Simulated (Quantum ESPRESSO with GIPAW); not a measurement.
# From a shielding tensor to span, skew and asymmetry: 29Si in SiO2

A GIPAW calculation (PBEsol, plane-wave PAW, Quantum ESPRESSO with GIPAW in a patched development version; no macroscopic shape term) gives this shielding tensor, in ppm and Cartesian axes, for one Si site of SiO2 (atom 5; SiO4, Q4; site symmetry 1):

```
    426.21       -0.81       -3.56
     -1.59      444.72       -7.63
     -4.59       -4.05      436.73
```

The cell is the P4_32_12 form of a database entry, atoms relaxed, static and at 0 K.

**Task.** Find the isotropic shielding, the principal values, span and skew, and the reduced anisotropy and asymmetry.

1. The isotropic value is a third of the trace: (426.21 + 444.72 + 436.73) / 3 = 435.9 ppm.

2. Line positions depend to first order on the symmetric part alone, (σ + σᵀ)/2. The antisymmetric part, at most 1.8 ppm here, drops out. Less the isotropic value, the symmetric part is

```
     -9.68       -1.20       -4.08
     -1.20        8.83       -5.84
     -4.08       -5.84        0.84
```

3. For this traceless matrix D, let p = tr(D²)/6 = 46.11 and q = det(D)/2 = 26.47. With φ = arccos(q / p^(3/2)) / 3 = 28.38°, the eigenvalues are 2√p cos(φ + 120°·m): 11.9, -0.4 and -11.6. So σ11 = 424.3, σ22 = 435.5 and σ33 = 447.8 ppm.

4. Span Ω = σ33 − σ11 = 23.5 ppm. Skew κ = 3(σ_iso − σ22)/Ω = 0.05.

5. In the Haeberlen order, zz is the value farthest from σ_iso (447.8), yy the nearest (435.5). The reduced anisotropy is σ_zz − σ_iso = 11.9 ppm and η = (σ_yy − σ_xx)/(σ_zz − σ_iso) = 0.94.

6. From the shielding alone, a static powder pattern of a rigid site is 23.5 ppm wide, with its peak 12.3 ppm from the most shielded edge.

Measured cost of this study's runs, whether or not they are used above (PBEsol, SiO2, 36 atoms, k-mesh 2×2×2, cutoff 55 Ry), all on 4 MPI ranks of Arm Neoverse V2, shared host:

| program | run | wall time |
| --- | --- | --- |
| Quantum ESPRESSO's pw.x | SCF | 5 min |
| Quantum ESPRESSO's gipaw.x | NMR shieldings | 11 min |

Each time is that of one step. Some steps read the files of earlier runs, which need not all be listed here.

[Banner, clock, file and message-heading lines were taken out of the pw.x and gipaw.x logs.]

[Logs are printed without paths, hosts, clocks, repeated set-up lines and the standing remarks that a program may print on its own settings, such as how far it seeks lower states.]

[Hosts, paths, dates, database ids (printed as entryN), source tags and the programs' standing remarks are cut or masked in the printed files.]

[This study's Quantum ESPRESSO runs used a patched development version (8.0dev).]
